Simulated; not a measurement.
# The substitutional impurity Sc_Al in AlN (P6_3mc) at charge −1

Wanted: the geometry of Sc_Al at charge −1 in AlN (P6_3mc), and the states that it brings. We take a cell of 72 host atoms with 1 Al taken out and 1 Sc put in.

Program: an electronic-structure code. Level of theory: plane-wave PAW DFT, r2SCAN and HSE06; relaxation and single points of a defect supercell at fixed charge in a uniform background. Results are calculated unless marked as measured.

## 1. Set-up

The cell holds 72 atoms: 35 Al, 36 N and 1 Sc. Its edges and angles: a = 9.320 Å, b = 9.320 Å, c = 9.956 Å, α = 90.0°, β = 90.0°, γ = 120.0°. It derives from AlN (space group P6_3mc). Nearest the centre at fractional (0.444, 0.556, 0.500): Sc34 at 0.00 Å, N11 at 1.89 Å, N43 at 1.89 Å, N35 at 1.89 Å, N40 at 1.90 Å, Al9 at 3.07 Å, Al13 at 3.07 Å, Al41 at 3.07 Å. The cell carries charge −1.

Structure file:

```xyz
72
Lattice="9.3196 0.0000 0.0000 -4.6598 8.0710 0.0000 0.0000 0.0000 9.9565" Properties=species:S:1:pos:R:3 pbc="T T T"
Al    1.5533    0.8968    2.4852
Al    0.0000    1.7936    4.9743
N     1.5533    0.8968    4.3848
N     0.0000    1.7936    1.8957
Al    1.5533    0.8968    7.4634
Al    0.0000    1.7936    9.9525
N     1.5533    0.8968    9.3631
N     0.0000    1.7936    6.8739
Al    0.0000    3.5871    2.4852
Al   -1.5533    4.4839    4.9743
N     0.0000    3.5871    4.3848
N    -1.5533    4.4839    1.8957
Al    0.0000    3.5871    7.4634
Al   -1.5533    4.4839    9.9525
N     0.0000    3.5871    9.3631
N    -1.5533    4.4839    6.8739
Al   -1.5533    6.2774    2.4852
Al   -3.1065    7.1742    4.9743
N    -1.5533    6.2774    4.3848
N    -3.1065    7.1742    1.8957
Al   -1.5533    6.2774    7.4634
Al   -3.1065    7.1742    9.9525
N    -1.5533    6.2774    9.3631
N    -3.1065    7.1742    6.8739
Al    4.6598    0.8968    2.4852
Al    3.1065    1.7936    4.9743
N     4.6598    0.8968    4.3848
N     3.1065    1.7936    1.8957
Al    4.6598    0.8968    7.4634
Al    3.1065    1.7936    9.9525
N     4.6598    0.8968    9.3631
N     3.1065    1.7936    6.8739
Al    3.1065    3.5871    2.4852
Sc    1.5533    4.4839    4.9743
N     3.1065    3.5871    4.3848
N     1.5533    4.4839    1.8957
Al    3.1065    3.5871    7.4634
Al    1.5533    4.4839    9.9525
N     3.1065    3.5871    9.3631
N     1.5533    4.4839    6.8739
Al    1.5533    6.2774    2.4852
Al    0.0000    7.1742    4.9743
N     1.5533    6.2774    4.3848
N     0.0000    7.1742    1.8957
Al    1.5533    6.2774    7.4634
Al    0.0000    7.1742    9.9525
N     1.5533    6.2774    9.3631
N     0.0000    7.1742    6.8739
Al    7.7663    0.8968    2.4852
Al    6.2130    1.7936    4.9743
N     7.7663    0.8968    4.3848
N     6.2130    1.7936    1.8957
Al    7.7663    0.8968    7.4634
Al    6.2130    1.7936    9.9525
N     7.7663    0.8968    9.3631
N     6.2130    1.7936    6.8739
Al    6.2130    3.5871    2.4852
Al    4.6598    4.4839    4.9743
N     6.2130    3.5871    4.3848
N     4.6598    4.4839    1.8957
Al    6.2130    3.5871    7.4634
Al    4.6598    4.4839    9.9525
N     6.2130    3.5871    9.3631
N     4.6598    4.4839    6.8739
Al    4.6598    6.2774    2.4852
Al    3.1065    7.1742    4.9743
N     4.6598    6.2774    4.3848
N     3.1065    7.1742    1.8957
Al    4.6598    6.2774    7.4634
Al    3.1065    7.1742    9.9525
N     4.6598    6.2774    9.3631
N     3.1065    7.1742    6.8739
```

Known beforehand: the electronic dielectric constant, (4.49, 4.49, 4.72), and the static one, (8.15, 8.15, 9.65), computed on the host (DFPT, PBEsol, on the r2SCAN cell), and a cell off the functional's own equilibrium shifts the ionic part.

The cell's shortest repeat is 9.3 Å.

Spin is on, and the cell's moment is fixed at 1 μB.

## 2. Relaxing the atoms, r2SCAN

Random displacements of about 0.05 Å break the site symmetry at the start, so that the relaxation can reach a distorted minimum if there is one. Forces are taken at one point at (¼, ¼, ¼). The cell holds 1 electron more than the neutral one, with a uniform background that keeps it neutral on the whole. The electron count is odd, so at least one spin is unpaired; this run locks the moment at 1 μB.

qm1_M1.relax/input.yaml reads:

```yaml
crystal:
  lattice:
    - [3.10652185, 3.0e-08, 0.0]
    - [-1.55326095, 2.69032682, 0.0]
    - [0.0, 0.0, 4.97823886]
  atoms:
    - { symbol: Al, position: [0.666667, 0.333333, 0.499203] }
    - { symbol: Al, position: [0.333333, 0.666667, 0.999203] }
    - { symbol: "N", position: [0.666667, 0.333333, 0.880797] }
    - { symbol: "N", position: [0.333333, 0.666667, 0.380797] }
  supercell: [3, 3, 2]
  defects: [{ substitution: { at: 33, symbol: Sc } }]
total_charge: -1
basis:
  ecutwfc: 500
  xc_grid: 2
hamiltonian:
  xc: r2scan
  pseudopotentials: { kind: paw, paw: { folder: soft_1 } }
kpoints:
  mp_grid: { grid: [1, 1, 1], shift: [0.25, 0.25, 0.25] }
magnetization:
  spin_polarized: true
  initial_magnetization: 1
  spin_locking: { lock_magnetization: hard }
scf:
  occupations: { method: fixed }
  max_iter: 100
output:
  forces: true
  charged_corrections:
    epsilon: [4.49, 4.49, 4.72]
    static_epsilon: [8.15, 8.15, 9.65]
    defect_position: [0.444444, 0.555556, 0.499602]
relax:
  f_tol: 0.02
  max_steps: 60
  random_displacement: { amplitude: 0.05, seed: 215 }
checkpoint:
  write: "../qm1_M1.relax.run"
  compress: false
  write_wavefunctions: true
  write_every: 100000
```

On the command line:

```bash
$ dft run input.yaml --threads 8 --pin off --max-ram 18841MiB --backend cpu --events-out ev --progress --plain --runs-dir out
```

Numbers of over 12 decimals in the logs are rounded to 6 here.

Log:

```text
[... repeated set-up lines and file paths are left out, and long positions are rounded to six places ...]
Warning: This run holds its total moment fixed (magnetization.spin_locking.lock_magnetization: hard) and mixes its density by anderson or broyden (scf.mixing.algorithm, typed or taken by auto). [...]
Engine: dft, aarch64-unknown-linux-gnu
Pseudopotentials: kind: paw
Pseudopotential: Al, paw, valence charge 3, recommended cutoff 500 eV (meta_gga), soft_1/Al.paw
Pseudopotential: N, paw, valence charge 5, recommended cutoff 500 eV (meta_gga), soft_1/N.paw
Pseudopotential: Sc, paw, valence charge 11, recommended cutoff 500 eV (meta_gga), soft_1/Sc.paw
Functional definition: r2SCAN
  parameter k0 = 0.174
  parameter k1 = 0.065
  parameter a1 = 4.9479
  exchange = r2scan_x(k0 = k0, k1 = k1, a1 = a1)
  correlation = r2scan_c
Crystal: 72 atoms, lattice volume = 748.907 Å³
Basis set: ecut = 500 eV, 18913 PW (Γ), exchange–correlation on 144×144×150 points (8 copies of the dense FFT grid, shifted against one another)
Bands: 221, of which v1, the nominal top of the filled ones, is band 149 counted from 1 (148 counted from 0)
Symmetry: 1 space group operations
k-points: 1
Non-local potential: Al, projectors of the file, l = 0: 2, l = 1: 2, l = 2: 1
Non-local potential: N, projectors of the file, l = 0: 2, l = 1: 2, l = 2: 1
Non-local potential: Sc, projectors of the file, l = 0: 3, l = 1: 2, l = 2: 3, l = 3: 1
PAW form: soft (Blöchl's): semilocal exchange-correlation on the pseudo side does not see the compensation charge
PAW frozen core: Al, regenerated for the run's functional (the file was generated under x = pbe(κ = 0.804, μ = 0.219515), c = pbe(β = 0.066725))
PAW frozen core: N, regenerated for the run's functional (the file was generated under x = pbe(κ = 0.804, μ = 0.219515), c = pbe(β = 0.066725))
PAW frozen core: Sc, regenerated for the run's functional (the file was generated under x = pbe(κ = 0.804, μ = 0.219515), c = pbe(β = 0.066725))
PAW one-centre angular grid: Al, 302 points (default); XC on 160 Gauss nodes
PAW one-centre angular grid: N, 302 points (default); XC on 160 Gauss nodes
PAW one-centre angular grid: Sc, 590 points (default); XC on 224 Gauss nodes
Initial density: superposition of atomic densities (chi_scale 0.1, normalization cell, long waves kept (reshape's long-wave potential 0.24 eV rms))
Starting moments: Σ|m| = 1 μB on 72 of 72 sites
Initial wavefunctions: pseudopotential atomic-orbital guess
Functional: x = r2scan, c = r2scan; τ floored in thin density (d = 2e-4 eV/Å³)
SCF iter   1: F=—  HF=-35049.253366 eV  |F-HF|=—  |Δ(HF+E_count)|=         —  Δρ=6.81e-2 (↑6.81e-2 ↓6.55e-2)  dr2=1.80e2  dr2_τ=4.81e0  dr2_m=5.02e-1  M=1.000 μB ∫|m|=1.024 μB  β_m=1.20  ethr=3.10e-3  ⟨swp⟩=5.0  Hψ=1508  notcnv=0  defer=136
preconditioner: auto → Resta (q_TF=auto, 2.339 Å⁻¹)  ε∞=3.4  [insulator: Δε(μ)=0.068 eV  Ē_g=14.882 eV  n_scr=162 (ndim 8)  ℏωp=23.1 eV  f_vac=0.000  ε∞_Penn≈3.4]
spin=Collinear: Resta preconditioning applied to the charge; magnetization (m = ρ↑ − ρ↓) channel mixes plain (no charge-response kernel on spin).
SCF iter   2: F=—  HF=-35014.246525 eV  |F-HF|=—  |Δ(HF+E_count)|=    3.50e1  Δρ=3.57e-2 (↑3.48e-2 ↓3.57e-2)  dr2=5.16e1  dr2_τ=3.44e-1  dr2_m=5.58e-2  M=1.000 μB ∫|m|=1.084 μB  β_m=1.20  ethr=3.10e-3  ⟨swp⟩=3.0  Hψ=772  notcnv=0  defer=137  κ⁻¹=1.0e0(r=1)
SCF iter   3: F=—  HF=-35009.492313 eV  |F-HF|=—  |Δ(HF+E_count)|=    4.75e0  Δρ=1.94e-2 (↑1.94e-2 ↓1.76e-2)  dr2=6.30e0  dr2_τ=8.35e-2  dr2_m=1.51e-1  M=1.000 μB ∫|m|=1.124 μB  β_m=1.20  ethr=3.10e-3  ⟨swp⟩=3.5  Hψ=941  notcnv=0  defer=132  κ⁻¹=8.1e-2(r=2)
SCF iter   4: F=—  HF=-35010.172843 eV  |F-HF|=—  |Δ(HF+E_count)|=   6.81e-1  Δρ=1.35e-2 (↑1.31e-2 ↓1.35e-2)  dr2=3.11e0  dr2_τ=3.56e-2  dr2_m=5.44e-3  M=1.000 μB ∫|m|=1.124 μB  β_m=1.20  ethr=2.12e-3  ⟨swp⟩=2.5  Hψ=698  notcnv=0  defer=135  κ⁻¹=9.9e-3(r=3)
SCF iter   5: F=—  HF=-35010.437384 eV  |F-HF|=—  |Δ(HF+E_count)|=   2.65e-1  Δρ=5.05e-3 (↑4.88e-3 ↓5.05e-3)  dr2=4.29e-1  dr2_τ=6.23e-3  dr2_m=6.59e-3  M=1.000 μB ∫|m|=1.151 μB  β_m=1.20  ethr=1.05e-3  ⟨swp⟩=2.5  Hψ=708  notcnv=0  defer=134  κ⁻¹=2.6e-3(r=4)
SCF iter   6: F=—  HF=-35010.495002 eV  |F-HF|=—  |Δ(HF+E_count)|=   5.76e-2  Δρ=2.32e-3 (↑2.32e-3 ↓1.95e-3)  dr2=1.15e-1  dr2_τ=1.22e-3  dr2_m=2.88e-3  M=1.000 μB ∫|m|=1.136 μB  β_m=1.20  ethr=1.45e-4  ⟨swp⟩=2.0  Hψ=539  notcnv=0  defer=141  κ⁻¹=6.9e-4(r=5)
SCF iter   7: F=—  HF=-35010.500755 eV  |F-HF|=—  |Δ(HF+E_count)|=   5.75e-3  Δρ=7.33e-4 (↑7.33e-4 ↓6.36e-4)  dr2=9.16e-3  dr2_τ=1.65e-4  dr2_m=8.76e-4  M=1.000 μB ∫|m|=1.126 μB  β_m=1.20  ethr=3.88e-5  ⟨swp⟩=4.0  Hψ=626  notcnv=0  defer=141  κ⁻¹=1.6e-4(r=6)
SCF iter   8: F=—  HF=-35010.503699 eV  |F-HF|=—  |Δ(HF+E_count)|=   2.94e-3  Δρ=4.61e-4 (↑4.61e-4 ↓4.40e-4)  dr2=4.58e-3  dr2_τ=6.07e-5  dr2_m=6.48e-5  M=1.000 μB ∫|m|=1.124 μB  β_m=1.20  ethr=3.09e-6  ⟨swp⟩=2.0  Hψ=751  notcnv=0  defer=141  κ⁻¹=1.4e-5(r=7)
SCF iter   9: F=—  HF=-35010.504232 eV  |F-HF|=—  |Δ(HF+E_count)|=   5.33e-4  Δρ=2.99e-4 (↑2.99e-4 ↓2.78e-4)  dr2=2.15e-3  dr2_τ=2.23e-5  dr2_m=8.68e-6  M=1.000 μB ∫|m|=1.123 μB  β_m=1.20  ethr=1.54e-6  ⟨swp⟩=3.0  Hψ=618  notcnv=0  defer=141  κ⁻¹=4.0e-6(r=8)
SCF iter  10: F=—  HF=-35010.504517 eV  |F-HF|=—  |Δ(HF+E_count)|=   2.85e-4  Δρ=1.30e-4 (↑1.17e-4 ↓1.30e-4)  dr2=5.96e-4  dr2_τ=3.30e-6  dr2_m=3.26e-6  M=1.000 μB ∫|m|=1.123 μB  β_m=1.20  ethr=7.25e-7  ⟨swp⟩=3.0  Hψ=617  notcnv=0  defer=141  κ⁻¹=3.0e-6(r=8)
SCF iter  11: F=—  HF=-35010.504660 eV  |F-HF|=—  |Δ(HF+E_count)|=   1.43e-4  Δρ=4.84e-5 (↑4.84e-5 ↓4.72e-5)  dr2=7.07e-5  dr2_τ=5.56e-7  dr2_m=2.73e-6  M=1.000 μB ∫|m|=1.123 μB  β_m=1.20  ethr=2.01e-7  ⟨swp⟩=2.5  Hψ=536  notcnv=0  defer=141  κ⁻¹=1.2e-5(r=8)
SCF iter  12: F=—  HF=-35010.504668 eV  |F-HF|=—  |Δ(HF+E_count)|=   8.14e-6  Δρ=3.26e-5 (↑3.26e-5 ↓3.13e-5)  dr2=3.76e-5  dr2_τ=2.18e-7  dr2_m=4.24e-7  M=1.000 μB ∫|m|=1.122 μB  β_m=1.20  ethr=2.38e-8  ⟨swp⟩=2.5  Hψ=612  notcnv=0  defer=141  κ⁻¹=3.3e-6(r=8)
SCF iter  13: F=—  HF=-35010.504670 eV  |F-HF|=—  |Δ(HF+E_count)|=   1.65e-6  Δρ=1.35e-5 (↑1.35e-5 ↓1.19e-5)  dr2=4.38e-6  dr2_τ=4.78e-8  dr2_m=1.79e-7  M=1.000 μB ∫|m|=1.122 μB  β_m=1.20  ethr=3.37e-9  ⟨swp⟩=2.5  Hψ=1172  notcnv=0  κ⁻¹=7.0e-6(r=8)
SCF iter  14: F=—  HF=-35010.504671 eV  |F-HF|=—  |Δ(HF+E_count)|=   1.51e-6  Δρ=9.32e-6 (↑9.32e-6 ↓6.52e-6)  dr2=2.11e-6  dr2_τ=1.52e-8  dr2_m=9.66e-8  M=1.000 μB ∫|m|=1.122 μB  β_m=1.20  ethr=1.48e-9  ⟨swp⟩=3.0  Hψ=857  notcnv=0  κ⁻¹=5.5e-6(r=8)
[...]
SCF iter   3: F=—  HF=-35014.427820 eV  |F-HF|=—  |Δ(HF+E_count)|=   6.82e-6  Δρ=3.52e-5 (↑3.41e-5 ↓3.52e-5)  dr2=3.58e-5  dr2_τ=1.65e-7  dr2_m=6.02e-8  M=1.000 μB ∫|m|=1.079 μB  β_m=1.20  ethr=4.03e-8  ⟨swp⟩=2.0  Hψ=608  notcnv=0  defer=128  κ⁻¹=1.2e-1(r=2)
SCF iter   4: F=—  HF=-35014.427286 eV  |F-HF|=—  |Δ(HF+E_count)|=   5.33e-4  Δρ=1.49e-5 (↑1.27e-5 ↓1.49e-5)  dr2=4.16e-6  dr2_τ=4.42e-8  dr2_m=8.36e-8  M=1.000 μB ∫|m|=1.079 μB  β_m=1.20  ethr=1.20e-8  ⟨swp⟩=2.0  Hψ=611  notcnv=0  defer=128  κ⁻¹=1.0e-2(r=3)
SCF iter   5: F=—  HF=-35014.427287 eV  |F-HF|=—  |Δ(HF+E_count)|=   1.02e-6  Δρ=6.59e-6 (↑6.38e-6 ↓6.59e-6)  dr2=9.61e-7  dr2_τ=8.16e-9  dr2_m=1.33e-9  M=1.000 μB ∫|m|=1.079 μB  β_m=1.20  ethr=1.40e-9  ⟨swp⟩=2.5  Hψ=612  notcnv=0  defer=128  κ⁻¹=1.3e-3(r=4)
SCF iter   6: F=—  HF=-35014.427287 eV  |F-HF|=—  |Δ(HF+E_count)|=   1.02e-7  Δρ=2.60e-6 (↑2.60e-6 ↓2.46e-6)  dr2=1.42e-7  dr2_τ=1.38e-9  dr2_m=3.96e-9  M=1.000 μB ∫|m|=1.079 μB  β_m=1.20  ethr=3.24e-10  ⟨swp⟩=2.0  Hψ=611  notcnv=0  defer=128  κ⁻¹=2.7e-4(r=5)
SCF iter   7: F=—  HF=-35014.427287 eV  |F-HF|=—  |Δ(HF+E_count)|=   5.45e-8  Δρ=1.30e-6 (↑1.30e-6 ↓1.25e-6)  dr2=3.97e-8  dr2_τ=3.63e-10  dr2_m=4.88e-10  M=1.000 μB ∫|m|=1.079 μB  β_m=1.20  ethr=3.37e-11  ⟨swp⟩=3.5  Hψ=1045  notcnv=0  κ⁻¹=9.3e-5(r=6)
SCF iter   8: F=-35014.427288 eV  HF=-35014.427288 eV  |F-HF|=1.32e-9  |Δ(HF+E_count)|=   1.38e-8  Δρ=5.19e-7 (↑5.15e-7 ↓5.19e-7)  dr2=4.49e-9  dr2_τ=5.70e-11  dr2_m=3.97e-11  M=1.000 μB ∫|m|=1.079 μB  ethr=1.34e-11  ⟨swp⟩=3.0  Hψ=1044  notcnv=0
SCF 8 converged in 8 iterations: F = -35014.427288 eV  dr2 = 4.49e-9
relax step   8: F+E_penalty+E_count = -35014.42728751 eV  Δ(F+E_penalty+E_count) = -3.756e-4 eV  max|allowed force component| = 1.082e-2 eV/Å  Δτ_max = 0.0030 Å  (8 SCF iters, accepted)
NSCF: frozen V_eff on 1 k-points
the band table was solved once a step of the walk had ended and its energy, with any forces and stress, was formed, with the checks that follow a solve (2392 applications of the Hamiltonian). They found nothing against the state; [...]
iter 1 solved again at ethr=1.51e-12 eV; its pass at ethr=3.10e-3 eV (dr2=4.48e-9 eV) is discarded
SCF iter   1: F=—  HF=-35014.427288 eV  |F-HF|=—  |Δ(HF+E_count)|=         —  Δρ=5.19e-7 (↑5.15e-7 ↓5.19e-7)  dr2=4.49e-9  dr2_τ=5.70e-11  dr2_m=3.97e-11  M=1.000 μB ∫|m|=1.079 μB  β_m=1.20  ethr=1.51e-12  ⟨swp⟩=2.0  Hψ=1530  notcnv=0
SCF iter   2: F=-35014.427288 eV  HF=-35014.427288 eV  |F-HF|=1.02e-9  |Δ(HF+E_count)|=  7.79e-10  Δρ=3.71e-7 (↑3.70e-7 ↓3.71e-7)  dr2=2.42e-9  dr2_τ=2.80e-11  dr2_m=2.40e-12  M=1.000 μB ∫|m|=1.079 μB  ethr=1.51e-12  ⟨swp⟩=2.0  Hψ=747  notcnv=0
SCF 9 converged in 2 iterations: F = -35014.427288 eV  dr2 = 2.42e-9
NSCF: frozen V_eff on 1 k-points
the band table was solved once a step of the walk had ended and its energy, with any forces and stress, was formed, with the checks that follow a solve (1575 applications of the Hamiltonian). They found nothing against the state; [...]
SCF converged after 2 iterations
Stability not checked: this state was not tested for a lower state beside it, because the mixer in use, unlike msr1, does not test its closes by its own steps (another_mixer; see scf.mixing.algorithm and scf.lower_state_search)
Magnetization: 1.0000 μB (149.0000 up, 148.0000 down)
Absolute magnetization: 1.0817 μB (∫|ρ↑−ρ↓|, with the PAW one-centre terms)
Spin contamination: 0.0029 ħ² per cell (⟨S²⟩ above its minimum at these occupations)
Per-site moments (μB) at R_I (Å): [(-1.3546978422840691e-5, 0.776420), (0.00101117, 0.763246), (0.000572951, 0.776984), [... 69 left out ...]
Free energy (F): -35014.427288 eV
Harris-Foulkes:  -35014.427288 eV  (|F-HF|=1.02e-9)
Internal energy: -35014.427288 eV  (E = F + TS)
E sigma→0 (E₀):  -35014.427288 eV
Fermi energy:    11.371473 (↑ 11.371473, ↓ 7.100578) eV
--- Per-component energies (eV) ---
  E_band       = 277.089223
  E_kinetic    = 5893.198455
  E_local      = -8637.216737  (includes V_loc(G=0)·N_el)
  E_nonlocal   = 1706.641155
  E_hartree    = 3246.950841
  E_xc         = -3528.138225
  E_vxc        = -4348.179093  (∫ρ·V_xc dr)
  E_paw        = -22306.245475  (= ΣΔE_a)
  E_vpaw       = -1064.931740  (= ΣTr[D̂ρ^β])
  E_aug_tail   = 0.000348  (compensation charges beyond the density's cutoff)
  E_vtau       = 233.675119  (kinetic-family band-sum trace: ∫τ·v_τ [+ j·A + Jᵃ·Aᵃ] dr)
  E_ewald      = -11386.211042
  E_core_change = -3.406608  (= ΣΔE_core)
  E_smearing   = -0.000000  (= −TS)
  E_closure    = -0.000000  (closes the sum)
  E_deformation_potential = -17.458072  (in the stress; not in F)
  Σ components = -35014.427288   (vs F -35014.427288, Δ=0.00e0)
--- Forces (eV/Å), atoms counted from 1 ---
  atom   1  Al    -0.00043666    -0.00055760    -0.00018762
  atom   2  Al     0.00281647     0.00286568     0.00159859
  [... 6 atoms left out ...]
  atom   9  Al    -0.00037886    -0.00059110     0.00235387
  [... 1 atom left out ...]
  atom  11  N      0.00524988    -0.00143847    -0.00510483
  [... 1 atom left out ...]
  atom  13  Al    -0.00236448    -0.00176362     0.00643316
  [... 20 atoms left out ...]
  atom  34  Sc    -0.00287010    -0.00628170     0.00985004
  atom  35  N      0.00865098    -0.00409998    -0.00607274
  [... 1 atom left out ...]
  atom  37  Al     0.00306997    -0.00209140     0.00273918
  [... 2 atoms left out ...]
  atom  40  N      0.00481656     0.00138878    -0.00030519
  atom  41  Al    -0.00009617    -0.00244216     0.00364887
  [... 1 atom left out ...]
  atom  43  N      0.00220844     0.01080458    -0.00039036
  [... 1 atom left out ...]
  atom  45  Al    -0.00395382     0.00307460     0.00396756
  [... 27 atoms left out ...]
  max |Σ_I F_I| component: 9.27e-3 eV/Å
--- Charged-cell corrections in eV (Makov–Payne, q = -1.000 e, ε = [8.150, 8.150, 9.650]) ---
  F (periodic)     = -35014.427288  (uncorrected; the corrections below are reported, never added to it)
  E_corr1          = +0.262777  (monopole, q²α_M/2ε̄L, of the cell on which ε is isotropic)
  F Makov-Payne    = -35014.164510  (F + E_corr1; no measured alignment; for a localised charge, not one spread in a band: unchecked)
  no potential alignment in this run, which stands beside a crystal: run the host's input off dft write-host-input, and read the two finished runs by dft place-levels (neither reads a slab, a wire or a sheet, whose cell leaves a vacuum)
--- Band table (eV) ---
  k-point 0 ↑: bands = ["-40.9058", "-18.8076", "-18.7863", "-18.6993", [... 213 left out ...] "17.8968", "17.9144", "17.9734", "18.0496"]
  k-point 0 ↓: bands = ["-40.6275", "-18.6205", "-18.5949", "-18.2214", [... 213 left out ...] "17.9113", "17.9418", "18.0232", "18.1059"]
--- Relaxed structure (8 steps of the walk, 8 accepted, 0 SCFs on fresh bases) ---
  F+E_penalty+E_count = -35014.42728751 eV   max|allowed force component| = 1.082e-2 eV/Å
  atoms:
    - { symbol: Al, position: [0.222562, 0.111058, 0.250119] }
    - { symbol: Al, position: [0.107401, 0.220413, 0.499772] }
    [... 6 atoms left out ...]
    - { symbol: Al, position: [0.218774, 0.442784, 0.250123] }
    [... 1 atom left out ...]
    - { symbol: N, position: [0.204085, 0.435719, 0.436775] }
    [... 1 atom left out ...]
    - { symbol: Al, position: [0.220634, 0.443679, 0.753468] }
    [... 20 atoms left out ...]
    - { symbol: Sc, position: [0.458521, 0.562606, 0.496335] }
    - { symbol: N, position: [0.562717, 0.428506, 0.428461] }
    [... 1 atom left out ...]
    - { symbol: Al, position: [0.557354, 0.446018, 0.753290] }
    [... 2 atoms left out ...]
    - { symbol: N, position: [0.442373, 0.554347, 0.708679] }
    - { symbol: Al, position: [0.557312, 0.782875, 0.244416] }
    [... 1 atom left out ...]
    - { symbol: N, position: [0.562770, 0.801409, 0.428717] }
    [... 1 atom left out ...]
    - { symbol: Al, position: [0.557461, 0.778076, 0.753252] }
    [... 27 atoms left out ...]
```

Run time: 2.6 min. Hardware: 8 threads of Arm Neoverse V1, shared host; peak memory 2.8 GiB.

Relaxation path:

| step | energy less that of the first step (eV) | largest force component (eV/Å) |
| --- | --- | --- |
| 1 | 0.0000 | 4.1800 |
| 2 | -2.5973 | 1.7840 |
| 3 | -3.6467 | 1.1114 |
| 4 | -3.7406 | 1.7085 |
| 5 | -3.8957 | 0.3545 |
| 6 | -3.9193 | 0.1133 |
| 7 | -3.9222 | 0.0444 |
| 8 | -3.9226 | 0.0108 |

The atoms that moved most (Å, from the sites as typed, ahead of the random displacement, the mean shift of all atoms taken out):

| atom | dx | dy | dz | length |
| --- | --- | --- | --- | --- |
| N43 | -0.045 | 0.189 | -0.118 | 0.227 |
| N35 | 0.139 | -0.130 | -0.120 | 0.225 |
| N40 | -0.016 | -0.011 | 0.181 | 0.182 |
| N11 | -0.130 | -0.072 | -0.037 | 0.153 |
| Sc34 | 0.096 | 0.055 | -0.034 | 0.116 |
| Al66 | -0.003 | -0.083 | 0.028 | 0.088 |
| Al58 | -0.073 | 0.039 | 0.026 | 0.087 |
| Al33 | 0.031 | -0.028 | -0.055 | 0.069 |

The largest force component ends at 0.0108 eV/Å, within the tolerance of 0.02 eV/Å. The energy fell by 3.92 eV, counted from the randomly displaced start.

Neighbours of Sc34 at the end:

| atom | distance (Å) |
| --- | --- |
| N35 | 2.043 |
| N43 | 2.046 |
| N40 | 2.118 |
| N11 | 2.137 |
| Al66 | 2.937 |
| Al58 | 2.938 |
| N36 | 3.025 |
| Al41 | 3.076 |
| Al33 | 3.078 |
| Al45 | 3.094 |
| Al37 | 3.094 |
| Al9 | 3.123 |
| Al26 | 3.134 |
| Al42 | 3.135 |

(Part 1 of 2 ends here.)

[Logs are printed without paths, hosts, clocks, repeated set-up lines and the standing remarks that a program may print on its own settings, such as how far it seeks lower states.]

[Hosts, paths, dates, database ids (printed as entryN), source tags and the programs' standing remarks are cut or masked in the printed files.]

[A defect's name tells the site on which it was built; relaxed atoms can leave that site.]

[For some hosts the program warned that the k-mesh of the response run may be too coarse for force constants and the static dielectric constant; such warnings are not shown here.]
